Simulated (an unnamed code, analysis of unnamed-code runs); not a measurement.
# AlGaN2 (P3m1), nudged elastic band: V_Al hop (3.1 Å) (q = −3), part 2 of 5

Wanted: path and barrier of a jump of Al in AlGaN2 (P3m1) at charge −3. The case: V_Al hop (3.1 Å), in a cell of 72 host atoms with 1 Al taken out.

unnamed code; plane-wave PAW DFT, PBEsol; nudged elastic band between two relaxed defect structures at fixed charge in a uniform background.

So far: Set-up; Relaxation of the start point, charge −3.

## 3. Relaxation of the end point, charge −3

Level of this step: plane-wave PAW DFT, PBEsol; relaxation of all atoms of a defect supercell at fixed charge in a uniform background (unnamed code).

The end point is relaxed in the same cell and settings, so that the two energies compare. Atoms more than 3.2 Å from the middle of the hop start where the first relaxation left them, the nearer ones on or close to their ideal places, with small random displacements.

Input file qm3.end/input.yaml:

```yaml
crystal:
  lattice:
    - [9.44005648, 0.0, 0.0]
    - [-4.72002824, 8.17532872, 0.0]
    - [0.0, 0.0, 10.19263602]
  atoms:
    - { symbol: Al, position: [-0.0030639, -0.00544907, 0.50153614] }
    - { symbol: Ga, position: [0.22185433, 0.11140391, 0.24994444] }
    - { symbol: "N", position: [0.22270108, 0.11062902, 0.0569423] }
    - { symbol: "N", position: [0.00046142, 0.00097006, 0.31323635] }
    - { symbol: Al, position: [0.00033525, -0.00075811, 0.99896018] }
    - { symbol: Ga, position: [0.22132105, 0.11197515, 0.74519228] }
    - { symbol: "N", position: [0.22133913, 0.11194111, 0.5544742] }
    - { symbol: "N", position: [0.00025026, 0.00152781, 0.81473604] }
    - { symbol: Al, position: [0.00019206, 0.333135, 0.50026838] }
    - { symbol: Ga, position: [0.22329579, 0.4451316, 0.24969524] }
    - { symbol: "N", position: [0.22232628, 0.44411862, 0.05692072] }
    - { symbol: "N", position: [-6.194e-05, 0.3333435, 0.31319854] }
    - { symbol: Al, position: [0.00016284, 0.33317156, 0.99918881] }
    - { symbol: Ga, position: [0.2231323, 0.44518833, 0.74776385] }
    - { symbol: "N", position: [0.22222222, 0.44444444, 0.55627952] }
    - { symbol: "N", position: [-0.00010206, 0.33340264, 0.81356702] }
    - { symbol: Al, position: [-0.00297611, 0.66869764, 0.50159357] }
    - { symbol: Ga, position: [0.22189111, 0.77748268, 0.2500396] }
    - { symbol: "N", position: [0.22278173, 0.77806663, 0.05698148] }
    - { symbol: "N", position: [0.00053666, 0.66639432, 0.31346496] }
    - { symbol: Al, position: [0.00043842, 0.6673474, 0.99894196] }
    - { symbol: Ga, position: [0.22128754, 0.7766021, 0.74517072] }
    - { symbol: "N", position: [0.22140177, 0.77535053, 0.55437109] }
    - { symbol: "N", position: [0.0003033, 0.66574691, 0.81471993] }
    - { symbol: Al, position: [0.33331608, 1.287e-05, 0.50202913] }
    - { symbol: Ga, position: [0.55580975, 0.1114324, 0.25003675] }
    - { symbol: "N", position: [0.55528334, 0.11056726, 0.05697382] }
    - { symbol: "N", position: [0.33318184, 0.00011764, 0.31405511] }
    - { symbol: Al, position: [0.33339491, -5.256e-05, 0.99854283] }
    - { symbol: Ga, position: [0.55670094, 0.11203662, 0.74515613] }
    - { symbol: "N", position: [0.55799323, 0.11198368, 0.55434588] }
    - { symbol: "N", position: [0.33312335, 0.00020698, 0.81241287] }
    - { symbol: Al, position: [0.33333333, 0.33333333, 0.49976451] }
    - { symbol: Ga, position: [0.55690231, 0.44731587, 0.25219656] }
    - { symbol: "N", position: [0.55358083, 0.43941068, 0.05523847] }
    - { symbol: "N", position: [0.33229319, 0.33277873, 0.31325601] }
    - { symbol: Al, position: [0.33409445, 0.33301111, 0.9989814] }
    - { symbol: Ga, position: [0.55705856, 0.44788195, 0.74324494] }
    - { symbol: "N", position: [0.55555556, 0.44444444, 0.55627952] }
    - { symbol: "N", position: [0.3317667, 0.33306031, 0.8147679] }
    - { symbol: Al, position: [0.666667, 0.666667, 0.499632] }
    - { symbol: Ga, position: [0.55555556, 0.77777778, 0.24860215] }
    - { symbol: "N", position: [0.55350455, 0.77983286, 0.05534764] }
    - { symbol: "N", position: [0.33333333, 0.66666667, 0.31355382] }
    - { symbol: Al, position: [0.33403527, 0.66751755, 0.99900895] }
    - { symbol: Ga, position: [0.55555556, 0.77777778, 0.74860215] }
    - { symbol: "N", position: [0.55555556, 0.77777778, 0.55627952] }
    - { symbol: "N", position: [0.33167508, 0.66601118, 0.81479878] }
    - { symbol: Al, position: [0.66666667, 0.0, 0.49976451] }
    - { symbol: Ga, position: [0.88812729, 0.10997242, 0.24967919] }
    - { symbol: "N", position: [0.88923042, 0.11101179, 0.05689826] }
    - { symbol: "N", position: [0.66679449, 0.00106612, 0.31350886] }
    - { symbol: Al, position: [0.66582425, -0.00069553, 0.99898755] }
    - { symbol: Ga, position: [0.88812678, 0.11016952, 0.74774929] }
    - { symbol: "N", position: [0.88960679, 0.11200679, 0.55606926] }
    - { symbol: "N", position: [0.66731677, 0.00165942, 0.81478044] }
    - { symbol: Al, position: [0.6646295, 0.3363424, 0.50159551] }
    - { symbol: Ga, position: [0.88829296, 0.44501992, 0.24973256] }
    - { symbol: "N", position: [0.88936985, 0.44396955, 0.05695463] }
    - { symbol: "N", position: [0.66694973, 0.33278793, 0.31344787] }
    - { symbol: Al, position: [0.66598138, 0.33290259, 0.99895008] }
    - { symbol: Ga, position: [0.88829953, 0.44498323, 0.74773409] }
    - { symbol: "N", position: [0.88991294, 0.44344627, 0.55602918] }
    - { symbol: "N", position: [0.66752354, 0.33302218, 0.81471149] }
    - { symbol: Ga, position: [0.88598311, 0.77636336, 0.25214254] }
    - { symbol: "N", position: [0.89394866, 0.77977584, 0.0552149] }
    - { symbol: "N", position: [0.66666667, 0.66666667, 0.31355382] }
    - { symbol: Al, position: [0.66678508, 0.66657248, 1.00689204] }
    - { symbol: Ga, position: [0.88540676, 0.77619415, 0.74325579] }
    - { symbol: "N", position: [0.91123702, 0.78864471, 0.56254447] }
    - { symbol: "N", position: [0.66643185, 0.66685164, 0.81891609] }
total_charge: -3
basis:
  ecutwfc: 420
  xc_grid: 2
hamiltonian:
  xc: pbesol
kpoints:
  mp_grid: { grid: [1, 1, 1], shift: [0.25, 0.25, 0.25] }
scf:
  occupations: { method: fixed }
  max_iter: 120
output:
  forces: true
relax:
  f_tol: 0.02
  max_steps: 70
  random_displacement: { amplitude: 0.01, seed: 4351 }
```

On the command line:

```bash
> dft run input.yaml --threads 4 --pin off --max-ram 14131MiB --backend cpu --events-out ev --progress --plain --runs-dir out
```

Numbers of over 12 decimals in the logs are rounded to 6 here.

What it wrote:

```text
[...]
Crystal: 71 atoms, lattice volume = 786.622 Å³
Basis set: ecut = 420 eV, 15335 PW (Γ), exchange–correlation on 128×128×144 points (8 copies of the dense FFT grid, shifted against one another)
Bands: 305, of which v1, the nominal top of the filled ones, is band 234 counted from 1 (233 counted from 0)
Symmetry: 1 space group operations
k-points: 1
[...]
SCF iter   1: F=—  HF=-89959.012440 eV  |F-HF|=—  |Δ(HF+E_count)|=         —  Δρ=3.28e-2  dr2=8.16e0  ethr=1.77e-3  ⟨swp⟩=5.0  Hψ=1010  notcnv=0  defer=68
[...]
SCF iter   9: F=-89956.216698 eV  HF=-89956.216700 eV  |F-HF|=2.58e-6  |Δ(HF+E_count)|=   7.92e-7  Δρ=2.07e-5  dr2=3.56e-6  ethr=2.14e-9  ⟨swp⟩=4.0  Hψ=887  notcnv=0
SCF 1 converged in 9 iterations: F = -89956.216698 eV  dr2 = 3.56e-6
[...]
F+E_penalty+E_count = -89958.72556384 eV   max|allowed force component| = 9.875e-3 eV/Å
  atoms:
    - { symbol: Al, position: [-9.42485380087655e-5, 1.8238699575671589e-6, 0.502087] }
    - { symbol: Ga, position: [0.222434, 0.111413, 0.250084] }
    [... 12 atoms left out ...]
    - { symbol: N, position: [0.211361, 0.422172, 0.562545] }
    [... 17 atoms left out ...]
    - { symbol: Al, position: [0.331253, 0.336291, 0.501645] }
    [... 5 atoms left out ...]
    - { symbol: N, position: [0.556537, 0.443445, 0.556070] }
    [... 1 atom left out ...]
    - { symbol: Al, position: [0.663637, 0.668679, 0.501649] }
    - { symbol: Ga, position: [0.552690, 0.776404, 0.252186] }
    [... 1 atom left out ...]
    - { symbol: N, position: [0.333198, 0.666829, 0.290205] }
    [... 1 atom left out ...]
    - { symbol: Ga, position: [0.551992, 0.776167, 0.743315] }
    - { symbol: N, position: [0.577892, 0.788666, 0.562593] }
    [... 1 atom left out ...]
    - { symbol: Al, position: [0.663570, -0.005436, 0.501595] }
    [... 17 atoms left out ...]
    - { symbol: N, position: [0.667180, 0.666385, 0.313523] }
    [... 4 atoms left out ...]
[key lines of the parts left out:]
SCF converged after 6 iterations
Free energy (F): -89958.725564 eV
Fermi energy:    9.220620 eV
```

Run time: 1.7 min. Hardware: 4 threads of Arm Neoverse V1, shared host; peak memory 1.4 GiB.

Relaxation path:

| step | energy less that of the first step (eV) | largest force component (eV/Å) |
| --- | --- | --- |
| 1 | 0.0000 | 3.8441 |
| 2 | -1.8898 | 1.7707 |
| 3 | -2.3915 | 0.4926 |
| 4 | -2.5024 | 0.1569 |
| 5 | -2.5075 | 0.0499 |
| 6 | -2.5084 | 0.0339 |
| 7 | -2.4910 | 0.4478 |
| 8 | -2.5045 | 0.0788 |
| 9 | -2.5089 | 0.0099 |

Relaxation steps 7, 8 were tried and not accepted.

The atoms that moved most (Å, from the sites as typed, ahead of the random displacement, the mean shift of all atoms taken out):

```
atom      dx      dy      dz  length
 N44  -0.001   0.003  -0.237   0.237
 N70  -0.155  -0.107  -0.082   0.206
 N23  -0.147   0.104   0.083   0.198
 N47   0.160   0.091   0.065   0.195
 N15   0.003  -0.180   0.064   0.191
Al45  -0.001  -0.006   0.082   0.082
Al68   0.000   0.008  -0.080   0.080
Al17   0.080   0.004   0.002   0.080
```

Neighbours of Al41 at the end:

```
atom  distance (Å)
 N47         1.800
 N70         1.912
 N67         1.918
 N39         1.924
Ga46         3.046
Al49         3.077
Ga69         3.086
Ga38         3.105
Ga42         3.108
Al33         3.138
 Al1         3.151
Ga34         3.152
Ga65         3.155
```

Read from the output:

```
free energy                                                                                       : -89958.7256 eV
r.m.s. move of the farther half of the atoms                                                      : 0.02392 Å
largest move from the ideal geometry of this structure, a common shift of the far atoms taken out : 0.2412 Å
```

The relaxation gained 2.509 eV and ended with a largest force component of 0.0099 eV/Å. The end lies within 1 meV of the start.

(Continued in part 3 of 5.)

[Logs are printed without paths, hosts, clocks, repeated set-up lines and the standing remarks that a program may print on its own settings, such as how far it seeks lower states.]

[Hosts, paths, dates, database ids (printed as entryN), source tags and the programs' standing remarks are cut or masked in the printed files.]
